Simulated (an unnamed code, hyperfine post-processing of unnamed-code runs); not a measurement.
# A contact shift by hand: 13C in MnCO3 (Rhodochrosite)

A spin-polarised calculation (DFT, PBEsol+U, plane-wave PAW, default files (PAW set soft_2), collinear spin, scalar-relativistic; the unnamed code) with all Mn moments parallel (S = 2.5 each) puts a spin density ρ↑ − ρ↓ of 0.1447 e/Å³, counted along the moments, at one C nucleus (6 Mn through links of 120° (6)). Take g = 2, spin-only moments and Θ = 0 K (a pure Curie law); γ/2π of 13C is 10.7084 MHz/T.

**Task.** Find the contact field, the hyperfine constant and the contact shift at 320 K and 380 K, supposing that the crystal is a paramagnet with these local moments at both.

1. A spin density ρ_s carries a moment density μB ρ_s, and the contact field is B_c = (2μ₀/3) μB ρ_s. For 1 e/Å³ that is 7.769 T, so B_c = 1.124 T.

2. With H = A S·I summed over the ions, A = γB_c/(2πS) = 10.7084 × 1.124 / 2.5 = 4.81 MHz.

3. In a field B0 the paramagnet reaches only a fraction of saturation, M/M_sat = g μB (S + 1) B0 / [3 k_B (T − Θ)]. At 320 K this is 4.8979e-03 per tesla, or 2.30 % at 4.7 T.

4. The shift is that fraction of B_c over B0, so B0 drops out: δ = 1.124 × 4.8979e-03 × 10⁶ = 5510 ppm at 320 K.

5. At 380 K it scales by (320 − Θ)/(380 − Θ) = 0.842, to 4640 ppm.

6. The sign says that the spin at the nucleus is parallel to the Mn moments, as where half-filled orbitals delocalise onto the site. Over this level and the 2 others of the session's ladder with the same moment and an open gap (any hybrids aside), the field runs from 1.12 to 1.50 T. Spin flips in this cell gave a rough Θ of -69 K, not relied on, which would scale the first shift by 0.82. Orbital and pseudocontact parts are not included.

Run time: 20 s on 4 threads of Arm Neoverse N1, shared host (unnamed code, SCF and fields at the nuclei, PBEsol+U, spin-polarised, MnCO3, 10 atoms, k-mesh 6×6×6, cutoff 420 eV).

[Hosts, paths, dates, database ids (printed as entryN), source tags and the programs' standing remarks are cut or masked in the printed files.]
